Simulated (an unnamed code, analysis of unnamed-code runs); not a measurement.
**Does V_O go to the (100) surface of TiO2?**

How does the energy of V_O change with depth under the (100) face of TiO2? Model: a cell of 96 host atoms with 1 O taken out, a symmetric slab with vacuum.

Program: the unnamed code. Level of theory: plane-wave PAW DFT, PBEsol and LDA; a slab with vacuum, neutral defects. Results are calculated unless marked as measured.

Most raw output is cut from this account.

## (1) The structure

The cell holds 95 atoms: 32 Ti and 63 O. Its edges and angles: a = 9.818 Å, b = 11.039 Å, c = 22.000 Å, α = 90.0°, β = 90.0°, γ = 90.0°. It derives from TiO2 (space group Pbcn), repeated 2×2×1. Vacuum lies along c. Nearest the centre at fractional (0.536, 0.545, 0.700): Ti30 at 1.77 Å, Ti56 at 1.87 Å, O23 at 2.54 Å, O22 at 2.66 Å, O70 at 2.66 Å, O90 at 2.71 Å, O41 at 2.83 Å, Ti78 at 3.66 Å.

The cell's shortest repeat is 9.8 Å.

## (2) The clean slab

The slab is cut stoichiometric, symmetric and without a dipole, at the in-plane lattice of the database's bulk structure, and all its atoms relax. Miller indices refer to pymatgen's conventional standard cell, whose axes can be ordered otherwise than in the space-group symbol.

slab/input.yaml reads:

```yaml
crystal:
  lattice:
    - [4.909197, 0.0, 0.0]
    - [0.0, 5.519619, 0.0]
    - [0.0, 0.0, 22.0]
  atoms:
    - { symbol: Ti, position: [0.25, 0.3270091, 0.3450449] }
    - { symbol: Ti, position: [0.75, 0.1729909, 0.4483483] }
    - { symbol: Ti, position: [0.75, 0.6729909, 0.3450449] }
    - { symbol: Ti, position: [0.25, 0.8270091, 0.4483483] }
    - { symbol: Ti, position: [0.25, 0.3270091, 0.5516517] }
    - { symbol: Ti, position: [0.75, 0.1729909, 0.6549551] }
    - { symbol: Ti, position: [0.75, 0.6729909, 0.5516517] }
    - { symbol: Ti, position: [0.25, 0.8270091, 0.6549551] }
    - { symbol: O, position: [0.9186491, 0.3817246, 0.3922648] }
    - { symbol: O, position: [0.0813509, 0.1182754, 0.4955682] }
    - { symbol: O, position: [0.4186491, 0.1182754, 0.4011284] }
    - { symbol: O, position: [0.5813509, 0.3817246, 0.297825] }
    - { symbol: O, position: [0.4186491, 0.6182754, 0.3922648] }
    - { symbol: O, position: [0.5813509, 0.8817246, 0.4955682] }
    - { symbol: O, position: [0.9186491, 0.8817246, 0.4011284] }
    - { symbol: O, position: [0.0813509, 0.6182754, 0.297825] }
    - { symbol: O, position: [0.9186491, 0.3817246, 0.5988716] }
    - { symbol: O, position: [0.0813509, 0.1182754, 0.702175] }
    - { symbol: O, position: [0.4186491, 0.1182754, 0.6077352] }
    - { symbol: O, position: [0.5813509, 0.3817246, 0.5044318] }
    - { symbol: O, position: [0.4186491, 0.6182754, 0.5988716] }
    - { symbol: O, position: [0.5813509, 0.8817246, 0.702175] }
    - { symbol: O, position: [0.9186491, 0.8817246, 0.6077352] }
    - { symbol: O, position: [0.0813509, 0.6182754, 0.5044318] }
basis:
  ecutwfc: 420
  xc_grid: 2
hamiltonian:
  xc: pbesol
  pseudopotentials: { kind: paw, paw: { folder: soft_1 }, xc_functional: pbe }
kpoints:
  mp_grid: { grid: [4, 4, 1] }
scf:
  occupations: { method: fermi_dirac, width: 0.01 }
  max_iter: 100
relax:
  f_tol: 0.01
  max_steps: 100
  random_displacement: { amplitude: 0.03, seed: 1340 }
output:
  forces: true
  eigenvalues: true
```

Launch:

```bash
dft run input.yaml --threads 32 --pin off --max-ram 84787MiB --backend cuda --events-out ev --progress --plain --runs-dir out --max-vram 78GiB
```

It took 7.1 s on 1 × NVIDIA GB200 with 32 threads of Arm Neoverse V2, shared host; peak memory 1.3 GiB; 44 s of CPU time.

Relaxation path:

```
step  energy less that of the first step (eV)  largest force component (eV/Å)
   1                                   0.0000                          4.2504
   2                                  -2.7869                          2.5350
   3                                  -4.2003                          0.7796
   4                                  -4.2202                          1.2741
   5                                  -4.3537                          0.0908
   6                                  -4.3599                          0.0422
   7                                  -4.3613                          0.0124
   8                                  -4.3614                          0.0048
```

The atoms that moved most (Å, from the sites as typed, ahead of the random displacement, the mean shift of all atoms taken out):

```
atom      dx      dy      dz  length
 Ti1   0.170   0.340   0.071   0.387
 Ti6   0.169  -0.340  -0.071   0.387
 Ti3   0.169  -0.340   0.071   0.387
 Ti8   0.169   0.340  -0.071   0.387
 Ti4  -0.106   0.131   0.019   0.169
 Ti5  -0.106   0.131  -0.019   0.169
 Ti7  -0.106  -0.130  -0.019   0.169
 Ti2  -0.106  -0.130   0.019   0.169
```

Final coordinates:

```xyz
24
Lattice="4.9092 0.0000 0.0000 0.0000 5.5196 0.0000 0.0000 0.0000 22.0000" Properties=species:S:1:pos:R:3
Ti    1.3979    2.1395    7.6634
Ti    3.5768    0.8188    9.8834
Ti    3.8525    3.3688    7.6634
Ti    1.1221    4.6897    9.8835
Ti    1.1221    1.9298   12.1187
Ti    3.8524    0.6089   14.3386
Ti    3.5768    3.5786   12.1183
Ti    1.3978    4.8992   14.3386
O     4.5208    2.0240    8.6905
O     0.3839    0.6560   10.9132
O     2.0472    0.6432    8.8063
O     2.8081    2.2463    6.6000
O     2.0661    3.4843    8.6904
O     2.8385    4.8523   10.9133
O     4.5018    4.8651    8.8064
O     0.3534    3.2621    6.6000
O     4.5017    2.1052   13.1957
O     0.3534    0.5021   15.4020
O     2.0660    0.7243   13.3115
O     2.8384    2.0924   11.0887
O     2.0471    3.4029   13.1955
O     2.8080    5.0059   15.4019
O     4.5206    4.7838   13.3114
O     0.3838    3.4158   11.0886
```

With the common shift taken out, atoms move by up to 0.39 Å from the bulk-cut sites, and by up to 0.07 Å along the normal.

On a dense mesh the slab's energy differs by under 1 meV an atom, so the sampling is kept; the layers are compared at one sampling, where most of this error should cancel, which was not tested.

## (3) Does the supercell reconstruct?

The clean supercell is relaxed from displaced atoms, since a reconstruction that only the larger cell allows would otherwise be counted to the defect.

pristine.relax/input.yaml reads:

```yaml
crystal:
  lattice:
    - [9.818394, 0.0, 0.0]
    - [0.0, 11.039238, 0.0]
    - [0.0, 0.0, 22.0]
  atoms:
    - { symbol: Ti, position: [0.14237784, 0.19381197, 0.34833852] }
    - { symbol: Ti, position: [0.3642953, 0.07417414, 0.44924494] }
    - { symbol: Ti, position: [0.39237293, 0.30517028, 0.34833808] }
    - { symbol: Ti, position: [0.11428432, 0.42481767, 0.44925005] }
[... 86 atom lines left out ...]
    - { symbol: O, position: [0.71042629, 0.56561493, 0.60507003] }
    - { symbol: O, position: [0.78909244, 0.68954568, 0.50403169] }
    - { symbol: O, position: [0.70849487, 0.80825819, 0.5997967] }
    - { symbol: O, position: [0.7859936, 0.95346175, 0.70008836] }
    - { symbol: O, position: [0.96042499, 0.9333466, 0.60506474] }
    - { symbol: O, position: [0.53908875, 0.80941934, 0.50402924] }
basis:
  ecutwfc: 420
  xc_grid: 2
hamiltonian:
  xc: pbesol
  pseudopotentials: { kind: paw, paw: { folder: soft_1 }, xc_functional: pbe }
kpoints:
  mp_grid: { grid: [2, 2, 1] }
scf:
  occupations: { method: fermi_dirac, width: 0.01 }
  max_iter: 80
output:
  forces: true
relax:
  f_tol: 0.015
  max_steps: 80
  random_displacement: { amplitude: 0.05, seed: 1349 }
```

Wall time 7.7 s (1 × NVIDIA GB200 with 32 threads); peak memory 1.9 GiB.

Atoms end at most 0.00 Å from the small cell's positions, so the small cell's structure is at least a local minimum.

## (4) The defect, layer by layer

Each layer's defect is relaxed from random displacements, at more than one total moment, because the electrons or holes left behind may pair or not. Layer 1 is shown in full.

layer1_M0.relax/input.yaml reads:

```yaml
crystal:
  lattice:
    - [9.818394, 0.0, 0.0]
    - [0.0, 11.039238, 0.0]
    - [0.0, 0.0, 22.0]
  atoms:
    - { symbol: Ti, position: [0.14237649, 0.19378881, 0.34837073] }
    - { symbol: Ti, position: [0.36436168, 0.07410625, 0.44930209] }
[... 3 atom lines left out ...]
    - { symbol: Ti, position: [0.39233676, 0.05518256, 0.65177402] }
    - { symbol: Ti, position: [0.36417596, 0.32418699, 0.55084096] }
    - { symbol: Ti, position: [0.14242979, 0.44385148, 0.65177502] }
[... 5 atom lines left out ...]
    - { symbol: O, position: [0.28905212, 0.43954461, 0.49602922] }
[... 2 atom lines left out ...]
    - { symbol: O, position: [0.4585057, 0.19063919, 0.59977937] }
[... 2 atom lines left out ...]
    - { symbol: O, position: [0.28904108, 0.18952284, 0.50407143] }
    - { symbol: O, position: [0.20853606, 0.30823561, 0.59981799] }
    - { symbol: O, position: [0.28612527, 0.45337389, 0.70007055] }
    - { symbol: O, position: [0.46052912, 0.43329286, 0.60504883] }
[... 2 atom lines left out ...]
    - { symbol: Ti, position: [0.36422271, 0.57415788, 0.44918467] }
[... 2 atom lines left out ...]
    - { symbol: Ti, position: [0.1143565, 0.67484839, 0.55080007] }
    - { symbol: Ti, position: [0.39245653, 0.55510363, 0.65170522] }
    - { symbol: Ti, position: [0.36429162, 0.82414793, 0.55082734] }
    - { symbol: Ti, position: [0.14237947, 0.94369442, 0.65183056] }
[... 8 atom lines left out ...]
    - { symbol: O, position: [0.45857022, 0.69066925, 0.59977133] }
    - { symbol: O, position: [0.03611882, 0.54566517, 0.70006081] }
    - { symbol: O, position: [0.21049066, 0.565568, 0.60503952] }
    - { symbol: O, position: [0.28910013, 0.68955893, 0.50403146] }
    - { symbol: O, position: [0.20858999, 0.80824398, 0.59982708] }
    - { symbol: O, position: [0.28604814, 0.95343706, 0.70012476] }
    - { symbol: O, position: [0.46036867, 0.93335398, 0.60509393] }
[... 4 atom lines left out ...]
    - { symbol: Ti, position: [0.61426475, 0.42472728, 0.44929874] }
    - { symbol: Ti, position: [0.61429694, 0.17475939, 0.55088338] }
[... 1 atom line left out ...]
    - { symbol: Ti, position: [0.86428625, 0.32421283, 0.55089106] }
    - { symbol: Ti, position: [0.64249438, 0.44387634, 0.65178419] }
[... 5 atom lines left out ...]
    - { symbol: O, position: [0.78907045, 0.43959876, 0.49609034] }
[... 2 atom lines left out ...]
    - { symbol: O, position: [0.95849527, 0.19070281, 0.59985415] }
    - { symbol: O, position: [0.5360624, 0.04562233, 0.70005098] }
    - { symbol: O, position: [0.71051395, 0.06553247, 0.60502936] }
[... 1 atom line left out ...]
    - { symbol: O, position: [0.70851779, 0.30823104, 0.59983592] }
    - { symbol: O, position: [0.78611876, 0.45359473, 0.70011093] }
    - { symbol: O, position: [0.96049127, 0.43342945, 0.60506365] }
    - { symbol: O, position: [0.53908224, 0.30943155, 0.50404922] }
[... 4 atom lines left out ...]
    - { symbol: Ti, position: [0.61431745, 0.67475748, 0.55080798] }
    - { symbol: Ti, position: [0.8924579, 0.55529114, 0.65172896] }
    - { symbol: Ti, position: [0.86435577, 0.82416067, 0.55084325] }
    - { symbol: Ti, position: [0.64233707, 0.94378386, 0.65173902] }
[... 1 atom line left out ...]
    - { symbol: O, position: [0.53912337, 0.55950372, 0.49600104] }
[... 6 atom lines left out ...]
    - { symbol: O, position: [0.95852875, 0.69080544, 0.59978936] }
    - { symbol: O, position: [0.71051775, 0.56568185, 0.60507505] }
    - { symbol: O, position: [0.7891247, 0.68961498, 0.50401284] }
    - { symbol: O, position: [0.70851095, 0.8082914, 0.59976451] }
    - { symbol: O, position: [0.78594972, 0.95337484, 0.70009487] }
    - { symbol: O, position: [0.9604972, 0.9333893, 0.60506968] }
    - { symbol: O, position: [0.53908506, 0.80946771, 0.50403894] }
basis:
  ecutwfc: 420
  xc_grid: 2
hamiltonian:
  xc: pbesol
  pseudopotentials: { kind: paw, paw: { folder: soft_1 }, xc_functional: pbe }
kpoints:
  mp_grid: { grid: [2, 2, 1] }
scf:
  occupations: { method: fermi_dirac, width: 0.01 }
  max_iter: 100
output:
  forces: true
relax:
  f_tol: 0.03
  max_steps: 90
  random_displacement: { amplitude: 0.05, seed: 1341 }
```

The job ended after 27 s (1 × NVIDIA GB200 with 32 threads; peak memory 1.9 GiB).

The steps of the relaxation:

```
step  energy less that of the first step (eV)  largest force component (eV/Å)
   1                                   0.0000                          2.5602
   2                                  -1.5003                          1.3439
   3                                  -2.0646                          0.6745
   4                                  -2.2988                          0.4507
   5                                  -2.3447                          0.7404
   6                                  -2.5350                          0.5586
   7                                  -2.6893                          0.4876
   8                                  -2.7573                          0.2969
   9                                  -2.6845                          0.3889
  10                                  -2.7869                          0.1286
  11                                  -2.7900                          0.0570
  12                                  -2.7887                          0.0661
  13                                  -2.7913                          0.0181
```

Relaxation steps 9, 12 were tried and not accepted.

The atoms that moved most (Å, from the sites as typed, ahead of the random displacement, the mean shift of all atoms taken out):

```
atom      dx      dy      dz  length
Ti30  -0.397   0.299  -0.414   0.647
 O22   0.008   0.553  -0.037   0.554
 O70  -0.462   0.257  -0.049   0.531
Ti56  -0.043  -0.158  -0.365   0.400
 O43  -0.210  -0.192  -0.147   0.320
 O42  -0.181  -0.166   0.114   0.270
 O90   0.012  -0.107  -0.220   0.245
 O23  -0.070   0.161   0.130   0.219
```

Neighbours of the ideal centre at the end:

```
atom  distance (Å)
 O70         2.132
Ti56         2.161
Ti30         2.369
 O23         2.377
 O22         2.489
 O41         2.763
 O90         2.885
Ti78         3.559
```

All relaxations:

```
layer  depth (Å)  moment (μB)    outcome  structures computed  largest displacement from the input (Å)  time
    1       0.00            0  converged                   13                                     0.65  27 s
    1       0.00            2  converged                   21                                     0.65  88 s
    2       2.09            0  converged                   15                                     0.38  25 s
    2       2.09            2  converged                    8                                     0.38  30 s
    3       4.31            0  converged                   13                                     0.50  27 s
    3       4.31            2  converged                   11                                     0.51  41 s
```

The relaxation ends 29 meV an atom lower than the displaced start, with a largest force component of 0.018 eV/Å.

## (5) Energies and states

Single points on the relaxed structures give the energies, all at one sampling, and show where the defect's states lie.

layer1_M0.point.pbesol/input.yaml reads:

```yaml
crystal:
  lattice:
    - [9.818394, 0.0, 0.0]
    - [0.0, 11.039238, 0.0]
    - [0.0, 0.0, 22.0]
  atoms:
    - { symbol: Ti, position: [0.14329411, 0.19517569, 0.34827787] }
    - { symbol: Ti, position: [0.3674484, 0.07374759, 0.44900173] }
[... 19 atom lines left out ...]
    - { symbol: O, position: [0.28699389, 0.50368598, 0.69847545] }
    - { symbol: O, position: [0.45342014, 0.44817689, 0.61104005] }
[... 6 atom lines left out ...]
    - { symbol: Ti, position: [0.35201757, 0.58247921, 0.63298471] }
[... 10 atom lines left out ...]
    - { symbol: O, position: [0.47308751, 0.69909264, 0.60498465] }
[... 14 atom lines left out ...]
    - { symbol: Ti, position: [0.6381038, 0.42985835, 0.63526112] }
[... 13 atom lines left out ...]
    - { symbol: O, position: [0.73902448, 0.47710521, 0.69794318] }
[... 24 atom lines left out ...]
    - { symbol: O, position: [0.53574794, 0.81019486, 0.50325613] }
basis:
  ecutwfc: 420
  xc_grid: 2
hamiltonian:
  xc: pbesol
  pseudopotentials: { kind: paw, paw: { folder: soft_1 }, xc_functional: pbe }
kpoints:
  mp_grid: { grid: [2, 2, 1] }
scf:
  occupations: { method: fermi_dirac, width: 0.01 }
  max_iter: 100
output:
  forces: true
  eigenvalues: true
  eigenstates: { localisation: true }
  populations: true
checkpoint:
  write: "../layer1_M0.point.pbesol.run"
  compress: false
  write_wavefunctions: false
  write_every: 100000
```

It took 6.3 s on 1 × NVIDIA GB200 with 32 threads; peak memory 4.2 GiB; 67 s of CPU time.

From eigenstates.tsv, first k-point; energies on the run's zero. The participation number counts the atoms that a state is spread over, of 95; bands count from 0.

```
spin  band  energy (eV)  occupation  participation  largest share on  share
both   376       -1.031        2.00           12.1               O66   0.16
both   377       -1.009        2.00           18.0               O64   0.10
both   378       -0.964        2.00           26.5               O36   0.08
both   379       -0.873        2.00           51.6               O34   0.03
both   380        1.698        2.00           35.8               Ti2   0.05
both   381        1.886        0.34           21.6               Ti8   0.14
both   382        1.913        0.03           19.4               Ti8   0.13
both   383        1.952        0.00           22.3               Ti7   0.12
both   384        1.980        0.00           24.7              Ti77   0.10
both   385        2.019        0.00           24.9              Ti55   0.12
both   386        2.032        0.00           27.5              Ti26   0.08
```

Against the clean slab and O (O2 molecule):

```
layer  depth (Å)  total moment (μB)  formation energy (eV)  against the deepest layer (eV)
    1       0.00                  0                   4.27                           -0.71
    1       0.00                  2                   4.31                           -0.67
    2       2.09                  0                   5.30                            0.31
    2       2.09                  2                   5.15                            0.17
    3       4.31                  0                   4.98                            0.00
    3       4.31                  2                   5.03                            0.04
```

## (6) The same structures under LDA

LDA on the same structures tests whether the order of the layers belongs to the functional.

layer1_M0.point.lda/input.yaml, as its differences from layer1_M0.point.pbesol/input.yaml of step 5:

```diff
@@ -25,3 +25,3 @@
 hamiltonian:
-  xc: pbesol
+  xc: lda
   pseudopotentials: { kind: paw, paw: { folder: soft_1 }, xc_functional: pbe }
@@ -31,3 +31,3 @@
   occupations: { method: fermi_dirac, width: 0.01 }
-  max_iter: 100
+  max_iter: 80
 output:
@@ -38,3 +38,3 @@
 checkpoint:
-  write: "../layer1_M0.point.pbesol.run"
+  write: "../layer1_M0.point.lda.run"
   compress: false
```

Wall time 8.3 s (1 × NVIDIA GB200 with 32 threads); peak memory 4.3 GiB; 71 s of CPU time.

Against the clean slab and O (O2 molecule):

```
layer  depth (Å)  total moment (μB)  formation energy (eV)  against the deepest layer (eV)
    1       0.00                  0                   4.54                           -0.84
    1       0.00                  2                   4.61                           -0.78
    2       2.09                  0                   5.73                            0.35
    2       2.09                  2                   5.61                            0.22
    3       4.31                  0                   5.39                            0.00
    3       4.31                  2                   5.45                            0.07
```

The highest layer obtained now stands −0.84 eV from the deepest, against −0.71 eV before.

## (7) Results

```
highest less deepest of the layers obtained (PBEsol) : -0.71 eV
layer of the lowest energy (PBEsol)                  : 1
highest less deepest of the layers obtained (LDA)    : -0.84 eV
layer of the lowest energy (LDA)                     : 1
```

**Reading.** Under PBEsol V_O is 0.71 eV lower in layer 1 than in layer 3, 4.3 Å down, so it segregates to the surface. At 600 K the Boltzmann factor between the best layer and the deepest is about 10^6 a site, entropy of vibration left out. The two deepest layers differ by 0.17 eV, so it has not levelled off: the slab is too thin, or the sites are unlike. The lowest spin state changes with depth: 0 μB in layer 1, 2 μB in layer 2 and 0 μB in layer 3. The functionals give the same layer as lowest. The clean slab's gap at this sampling is 2.43 eV. Limits: neutral states alone; one site a layer, which need not be the same crystallographic site in every layer, at most four layers; one defect on one side of the slab, 9.8 Å from its images and with no dipole correction; the deepest layer of so thin a slab is not yet bulk, and the thickness was not varied; the in-plane lattice is the database's, not relaxed here; no adsorbates, no temperature.

[Logs are printed without paths, hosts, clocks, repeated set-up lines and the standing remarks that a program may print on its own settings, such as how far it seeks lower states.]

[Hosts, paths, dates, database ids (printed as entryN), source tags and the programs' standing remarks are cut or masked in the printed files.]

[Maps of the electrostatic potential energy from the unnamed code leave out the sawtooth potential of an applied field or a dipole correction, so their vacuum need not be flat.]
